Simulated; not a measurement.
# Sb_Ga in GaN (F-43m), charge −1, part 2 of 2

One charge state (−1) of a substitutional impurity in GaN (F-43m), run in a cell of 54 host atoms with 1 Ga taken out and 1 Sb put in.

Plane-wave PAW DFT, r2SCAN; relaxation and single points of a defect supercell at fixed charge in a uniform background.

So far: The starting structure; Relaxation, r2SCAN.

**3. Levels and charges at this geometry**

Level of this step: plane-wave PAW DFT, r2SCAN; single point of a charged defect supercell on the structure relaxed with r2SCAN; PAW set soft_1.

This run also reports how far each state near the gap is spread, and the spin density at the nuclei.

Contents of qm1_M1.point/input.yaml:

```yaml
crystal:
  checkpoint: "../qm1_M1.relax.run"
  host: checkpoint
total_charge: -1
basis:
  ecutwfc: 500
  xc_grid: 2
hamiltonian:
  xc: r2scan
  pseudopotentials: { kind: paw, paw: { folder: soft_1 } }
kpoints:
  mp_grid: { grid: [2, 2, 2], shift: [0.5, 0.5, 0.5] }
magnetization:
  spin_polarized: true
  initial_magnetization: 1
  spin_locking: { lock_magnetization: hard }
scf:
  occupations: { method: fixed }
  max_iter: 100
output:
  forces: true
  eigenvalues: true
  charged_corrections:
    epsilon: 6.0
    static_epsilon: 10.56
    defect_position: [0.333333, 0.666667, 0.666667]
  eigenstates: { localisation: true }
  populations: true
  efg: {}
  band_densities: [{ bands: [v1, v1] }, { bands: [c1, c1] }]
  write_density: true
  write_potential: true
  volumetric_format: npy
checkpoint:
  read: "../qm1_M1.relax.run"
  write: "../qm1_M1.point.run"
  compress: false
  write_wavefunctions: false
  write_every: 100000
```

The run is started by

```
dft run input.yaml --threads 4 --pin off --max-ram 15073MiB --backend cpu --events-out ev --progress --plain --runs-dir out
```

Numbers of over 12 decimals in the logs are rounded to 6 here.

The log of the run:

```text
[...]
crystal.checkpoint: the structure is that of <dir>, a `relax` run, at its step 8: its result, under r2scan at a charge of -1 e; 54 atoms read, 0 with a starting moment; crystal.structure_sha256 for this input is
Sb: output.efg is read without spin–orbit coupling, which moves field gradients at and beside such atoms by some per cent and up to a factor of two; PAW files take it under magnetization.noncollinear and magnetization.spin_orbit
[...]
Crystal: 54 atoms, lattice volume = 614.353 Å³
Basis set: ecut = 500 eV, 15593 PW (Γ), exchange–correlation on 144×144×144 points (8 copies of the dense FFT grid, shifted against one another)
Bands: 299, of which v1, the nominal top of the filled ones, is band 245 counted from 1 (244 counted from 0)
Symmetry: 1 space group operations
[...]
k-points: 4 of 8 (time reversal used)
[...]
Stability of the state it starts from, as read at its close in the collinear treatment: not read, because the mixer in use, unlike msr1, does not test its closes by its own steps (another_mixer); its run was given moments
Starting moments: Σ|m| = 1 μB on 54 of 54 sites; this step starts from the density that it was given
[...]
SCF iter   1: F=—  HF=-115452.630452 eV  |F-HF|=—  |Δ(HF+E_count)|=         —  Δρ=1.21e-6 (↑1.21e-6 ↓1.17e-6)  dr2=2.25e-8  dr2_τ=1.33e-10  dr2_m=3.54e-11  M=1.000 μB ∫|m|=1.078 μB  β_m=1.20  ethr=1.46e-11  ⟨swp⟩=3.0  Hψ=5892  notcnv=0
[...]
SCF iter   2: F=-115452.630452 eV  HF=-115452.630452 eV  |F-HF|=9.87e-9  |Δ(HF+E_count)|=   9.23e-9  Δρ=9.38e-7 (↑9.38e-7 ↓9.25e-7)  dr2=1.44e-8  dr2_τ=7.87e-11  dr2_m=7.27e-12  M=1.000 μB ∫|m|=1.078 μB  ethr=4.61e-12  ⟨swp⟩=6.0  Hψ=11331  notcnv=0
SCF 1 converged in 2 iterations: F = -115452.630452 eV  dr2 = 1.44e-8
[...]
this state was not tested for a lower state beside it, because the mixer in use, unlike msr1, does not test its closes by its own steps (another_mixer; see scf.mixing.algorithm and scf.lower_state_search)
SCF converged after 2 iterations
Magnetization: 1.0000 μB (245.0000 up, 244.0000 down)
Absolute magnetization: 1.0847 μB (∫|ρ↑−ρ↓|, with the PAW one-centre terms)
[...]
Per-site moments (μB) at R_I (Å): [(0.00076116, 0.803428), (0.00376739, 0.802240), (0.00111242, 0.797159), [... 51 left out ...]
Free energy (F): -115452.630452 eV
[...]
Internal energy: -115452.630452 eV  (E = F + TS)
E sigma→0 (E₀):  -115452.630452 eV
Fermi energy:    12.800420 (↑ 12.841111, ↓ 12.068227) eV
[...]
--- Forces (eV/Å), atoms counted from 1 ---
  atom   1  Ga     0.00186966    -0.00324078     0.00112047
  atom   2  N      0.00161632     0.00292824    -0.00047089
  [... 14 atoms left out ...]
  atom  17  Ga    -0.00178224     0.00097380     0.00071111
  atom  18  N     -0.00159452     0.00256463     0.00379471
  [... 4 atoms left out ...]
  atom  23  Ga     0.00321471    -0.00374375     0.00365773
  [... 5 atoms left out ...]
  atom  29  Ga    -0.00273498    -0.01067494    -0.00349771
  atom  30  N      0.00601817     0.00250410     0.00559513
  [... 2 atoms left out ...]
  atom  33  Ga     0.00137053     0.00144523    -0.00229771
  atom  34  N      0.00412945     0.00465046    -0.00144126
  atom  35  Sb     0.00240418     0.00037738     0.00429405
  atom  36  N     -0.00420725    -0.00574720    -0.00314450
  [... 16 atoms left out ...]
  atom  53  Ga     0.00064825    -0.00179728    -0.00250436
  [... 1 atom left out ...]
  max |Σ_I F_I| component: 6.06e-3 eV/Å
--- PAW observables at the nuclei: V_zz in 10²¹ V/m², potentials from the cell's mean, atoms counted from 1 ---
  [... 32 lines on atoms farther from the defect left out ...]
  atom  17  Ga V_zz =    -1.956352   η = 0.0304   by run symmetry: allowed
            electrostatic potential = -4135.616987 V   contact ρ = 191344.655357 e/Å³   contact ρ_s (e/Å³): all electrons +0.087329, valence +0.072250
  atom  18  N  V_zz =    -2.167841   η = 0.4307   by run symmetry: allowed
[...]
atom  23  Ga V_zz =    +1.971142   η = 0.9417   by run symmetry: allowed
[...]
atom  29  Ga V_zz =    -1.959830   η = 0.0013   by run symmetry: allowed
[...]
atom  30  N  V_zz =    -2.172464   η = 0.4252   by run symmetry: allowed
[...]
atom  33  Ga V_zz =    -1.957672   η = 0.0272   by run symmetry: allowed
[...]
atom  34  N  V_zz =    -2.169798   η = 0.4293   by run symmetry: allowed
[...]
atom  35  Sb V_zz =   -32.507515   η = 0.0005   by run symmetry: allowed
[...]
atom  36  N  V_zz =    -0.551448   η = 0.0037   by run symmetry: allowed
[...]
atom  53  Ga V_zz =    +1.955683   η = 0.9260   by run symmetry: allowed
[...]
--- Charged-cell corrections in eV (Makov–Payne, q = -1.000 e, ε = 6.000 of the electrons, 10.560 with the ions) ---
[...]
E_corr1          = +0.407697  (monopole, q²α_M/2εL)
  F Makov-Payne    = n/a  (the rows are of the electrons' constant alone; dft place-levels tells what screens the charge)
[...]
--- Band table (eV; the first three rows and the last of 8) ---
[...]
[... further k-points left out ...]
--- Löwdin populations: 54 sites ---
  site symbol       q [e]    m [muB]
     0     Ga     12.1766     0.0040
     1      N      5.8161     0.0047
  [... 14 atoms left out ...]
    16     Ga     12.2345     0.0230
    17      N      5.8698     0.0374
  [... 4 atoms left out ...]
    22     Ga     12.1973     0.0080
  [... 5 atoms left out ...]
    28     Ga     12.2343     0.0229
    29      N      5.8698     0.0374
  [... 2 atoms left out ...]
    32     Ga     12.2343     0.0230
    33      N      5.8697     0.0374
    34     Sb     13.8106     0.3028
    35      N      5.8415     0.2091
  [... 16 atoms left out ...]
    52     Ga     12.1973     0.0080
  [... 1 atom left out ...]
  spilling = 0.001904 (of n_electrons = 489.000000)
--- Band densities, each state counted as filled ---
  window                                       electrons  max residual (eV)  cut levels
  bands: [v1, v1]                    1.000000 + 1.000000             1.9e-5           0
  bands: [c1, c1]                    1.000000 + 1.000000             1.9e-5           0
```

Wall time 1.9 min (4 threads of Arm Neoverse V2, shared host); peak memory 4.8 GiB.

From eigenstates.tsv, first k-point; energies on the run's zero. The participation number counts the atoms that a state is spread over, of 54; bands count from 0.

```csv
spin,band,energy (eV),occupation,participation,largest share on,share
down,238,9.026,1.00,14.1,N36,0.20
down,239,9.174,1.00,35.8,N42,0.05
down,240,9.175,1.00,35.8,N50,0.05
down,241,9.633,1.00,34.8,N24,0.05
down,242,9.634,1.00,34.8,N32,0.05
down,243,11.600,1.00,9.0,Sb35,0.21
down,244,12.760,0.00,47.8,Sb35,0.06
down,245,13.542,0.00,12.3,Sb35,0.21
down,246,14.166,0.00,29.1,Sb35,0.12
down,247,14.167,0.00,29.1,Sb35,0.12
down,248,14.398,0.00,51.2,N10,0.03
up,239,9.151,1.00,36.0,N42,0.05
up,240,9.151,1.00,36.0,N50,0.05
up,241,9.609,1.00,35.1,N24,0.04
up,242,9.609,1.00,35.1,N32,0.04
up,243,11.406,1.00,8.9,Sb35,0.20
up,244,12.585,1.00,23.5,Sb35,0.15
up,245,13.042,0.00,18.8,Sb35,0.16
up,246,14.032,0.00,20.6,Sb35,0.16
up,247,14.032,0.00,20.6,Sb35,0.16
up,248,14.364,0.00,51.5,Ga9,0.03
up,249,14.512,0.00,42.8,Ga37,0.04
```

Valence electrons by atom (Löwdin), nearest atoms first, with the excess over far atoms of the same element, which can also hold differences between inequivalent host sites (the log counts sites from 0):

```csv
atom,distance from the centre (Å),electrons,excess
Sb35,0.36,13.811,-
N36,2.03,5.841,0.024
N34,2.24,5.870,0.052
N18,2.25,5.870,0.052
N30,2.25,5.870,0.052
Ga23,3.17,12.197,0.018
Ga33,3.17,12.234,0.055
Ga53,3.18,12.197,0.018
```

The largest moments in the atoms' spheres: N36 0.16, Sb35 0.08, N34 0.03, N18 0.03, N30 0.03, N32 0.01 μB.

Isotropic hyperfine couplings from the contact spin densities (Fermi contact term with core polarisation, no dipolar part), the largest:

| atom | isotope | distance from the centre (Å) | contact spin density (e/Å³) | A (MHz) |
| --- | --- | --- | --- | --- |
| Sb35 | 121Sb | 0.36 | 14.2 | 2272.2 |
| N36 | 14N | 2.03 | 2.79 | 133.7 |
| Ga53 | 69Ga | 3.18 | 0.235 | 37.5 |
| Ga31 | 69Ga | 3.18 | 0.235 | 37.5 |
| Ga23 | 69Ga | 3.17 | 0.235 | 37.5 |
| Ga37 | 69Ga | 5.50 | 0.193 | 30.8 |
| Ga39 | 69Ga | 4.50 | 0.187 | 29.8 |
| Ga43 | 69Ga | 4.51 | 0.187 | 29.8 |
| Ga1 | 69Ga | 4.51 | 0.187 | 29.8 |
| Ga11 | 69Ga | 5.49 | 0.186 | 29.6 |

Spin density in the ac plane at fractional y = 0.667, through the centre, with atoms of Ga and Sb within 0.45 Å of it.

Values in e/Å³, 13 rows by 16 columns, each cell a mean:
```
 0.000  0.000  0.001  0.002  0.001  0.000  0.001  0.004  0.002  0.001  0.000  0.000  0.000  0.000  0.000  0.000
 0.000 -0.001  0.001  0.006  0.003 -0.002  0.000  0.003  0.006  0.003  0.000  0.000  0.000  0.001  0.001  0.002
 0.001  0.000  0.000  0.016  0.035  0.004  0.025  0.024  0.002  0.005  0.001  0.001  0.002  0.001  0.001  0.002
 0.001  0.001  0.005  0.002  0.031  0.054  0.012  0.019  0.002  0.000  0.000  0.000  0.001  0.000  0.001  0.003
 0.007  0.004  0.018  0.013  0.005  0.015  0.057  0.019 -0.001  0.000  0.000  0.000  0.000  0.000  0.000  0.003
 0.000  0.001  0.013  0.030  0.018  0.002  0.015  0.029  0.009  0.002  0.001  0.000  0.000  0.000  0.000  0.000
 0.000  0.003  0.001  0.010  0.022  0.014  0.002  0.001  0.002  0.002  0.001  0.000  0.000  0.000  0.000  0.000
 0.000  0.002  0.003  0.000  0.003  0.004  0.000  0.000 -0.001  0.000  0.000  0.000  0.000  0.000  0.000  0.000
 0.000  0.000  0.000  0.000  0.001  0.009  0.000  0.001  0.001  0.000  0.000  0.000  0.000  0.000  0.001  0.000
 0.000  0.000  0.000  0.000  0.001  0.002  0.002  0.002  0.002  0.001  0.000  0.000  0.000  0.001  0.001  0.001
 0.000  0.000  0.000  0.000  0.000  0.000  0.001  0.001  0.001  0.001  0.000  0.000  0.000  0.000  0.001  0.001
 0.000  0.000  0.000  0.000  0.000  0.000  0.001  0.002  0.000  0.000  0.000  0.000  0.000  0.000  0.000  0.000
 0.000  0.000  0.000  0.000  0.000  0.000  0.000  0.001  0.000  0.000 -0.001  0.000  0.000  0.000  0.000  0.000
```
Columns run along a (9.5 Å), rows up along c (9.5 Å). Atoms in or near the plane, at fractional coordinates: Ga at (0.99, 0.01), Ga at (0.00, 0.34), Ga at (0.00, 0.67), Ga at (0.33, 0.00), Ga at (0.33, 0.33), Sb at (0.32, 0.65), Ga at (0.67, 0.00), Ga at (0.67, 0.33), Ga at (0.67, 0.67).

Valence density in the ac plane at fractional y = 0.667, through the centre, with atoms of Ga and Sb within 0.45 Å of it. It is the smooth field of the valence electrons, not physical close to the nuclei.

Ten steps, logarithmic in the rise over the least value, from '0' (0 e/Å³) to '9' (36 e/Å³), each cell a mean:
```
863100026873100026873100025
332000001342100001332100001
111000000111100000111100000
121100000112210000122110000
122110000012221000122221000
112111121112221122122321122
521112354211121247522221246
962111467631011159962111159
873101367752000026873100026
332100135652100001332100001
111100012332100000111100000
112110001111100000112110000
122211000111110000122221000
112221122111221112112321122
521221246521221236522221247
962111159962111148972111149
873100026873100025984100025
332100001332100001343100001
111100000111100000111100000
122110000122110000122110000
122221000122221000122221000
112221122122321122112321122
621221246522221246521221257
962111149962111159962111159
```
Columns run along a (9.5 Å), rows up along c (9.5 Å). Atoms in or near the plane, at fractional coordinates: Ga at (0.99, 0.01), Ga at (0.00, 0.34), Ga at (0.00, 0.67), Ga at (0.33, 0.00), Ga at (0.33, 0.33), Sb at (0.32, 0.65), Ga at (0.67, 0.00), Ga at (0.67, 0.33), Ga at (0.67, 0.67).

Electrostatic potential energy in the ac plane at fractional y = 0.667, through the centre, with atoms of Ga and Sb within 0.45 Å of it. With pseudopotentials it is smooth inside the atoms' cores, unlike the true potential.

Ten even steps from '0' (-15 eV) to '9' (51 eV), each cell a mean:
```
973244326983234326983244326
332234432443234432442234432
323334443322334443322334443
433344444433344444433344444
333333333442233333332233333
233332111343233222232123222
633331000023433258633333257
962331000002443259962343259
983232000001344326983234326
442233200000234432442234432
322344331001334443322334443
433344433323344444433344444
332233333333343333332233333
232233222233333222232123222
633333258633333247633333258
972343259962343249973343259
983234326983244326994234326
342234432442234432453234332
322334443322334443322334443
433344444433344444433334334
332233333332233333332233323
232123222232123222232123233
633333257633333257533333268
962343259962343259962343259
```
Columns run along a (9.5 Å; values clipped at the 3rd and 97th percentile), rows up along c (9.5 Å). Atoms in or near the plane, at fractional coordinates: Ga at (0.99, 0.01), Ga at (0.00, 0.34), Ga at (0.00, 0.67), Ga at (0.33, 0.00), Ga at (0.33, 0.33), Sb at (0.32, 0.65), Ga at (0.67, 0.00), Ga at (0.67, 0.33), Ga at (0.67, 0.67).

From the caveats of place-levels on the r2SCAN run of this state at a 2×2×2 shifted mesh, each cut to its opening words:

- charge −1 (1 μB): a band-filling correction moves a carrier to the host's band edge, which changes its energy by -1.042 eV
- charge −1 (1 μB): its alignment with the host at atomic sites is doubtful: the mean over the far sites moves by +0.2062 eV from their farther parts to their nearer, more than [...]
- charge −1 (1 μB): flagged: stability check not made

**4. Results**

```yaml
charge: −1
total_moment: 1.00 μB, locked in the input
energy_gained_in_the_first_finished_relaxation_of_this_state_as_set_up: 3.07 eV, from the randomly displaced start
largest_displacement_from_the_ideal_sites: 0.36 Å
neighbours_of_sb35: N 2.17, N 2.17, N 2.17, N 2.39, Ga 2.89, Ga 2.89, Ga 2.89 Å
move_of_sb35_off_its_site: 0.36 Å
states_at_the_filling_edge: highest filled above lowest empty
```

In words: At charge −1 the cell relaxes by 3.07 eV from its start (a figure that depends in part on that start) in its first finished relaxation; after the last one (r2SCAN) atoms stand up to 0.36 Å from the ideal sites. place-levels (r2SCAN) holds charge −1 at 1 μB, and puts (0/−1) at 2.52 eV (with band filling) above the valence top, with a gap of 2.17 eV. The energy fell by 3.072 eV from the randomly displaced start; against the sites as typed, Sb35 ends farthest off, by 0.36 Å, once the mean shift is taken out. Against a neutral run at the same places, place-levels reads the difference in charge as narrow (1.06 Å where it is widest against the cell, wide from 1.35 Å); the carrier so read can be that of either run. Under r2SCAN at a 2×2×2 shifted mesh, the highest filled level lies above the lowest empty one, over k-points or spin channels, which fixed occupations don't describe. Under r2SCAN at a 2×2×2 shifted mesh, the place-levels run that reads this state adds a band-filling term of -1.04 eV, which it does where it finds carriers beyond a band edge of the host. What this leaves open: r2SCAN makes the gap too small and tends to spread out bound carriers; spin–orbit coupling, which can matter with heavy atoms, is left out.

[Logs are printed without paths, hosts, clocks, repeated set-up lines and the standing remarks that a program may print on its own settings, such as how far it seeks lower states.]

[Hosts, paths, dates, database ids (printed as entryN), source tags and the programs' standing remarks are cut or masked in the printed files.]

[A defect's name tells the site on which it was built; relaxed atoms can leave that site.]

[For some hosts the program warned that the k-mesh of the response run may be too coarse for force constants and the static dielectric constant; such warnings are not shown here.]
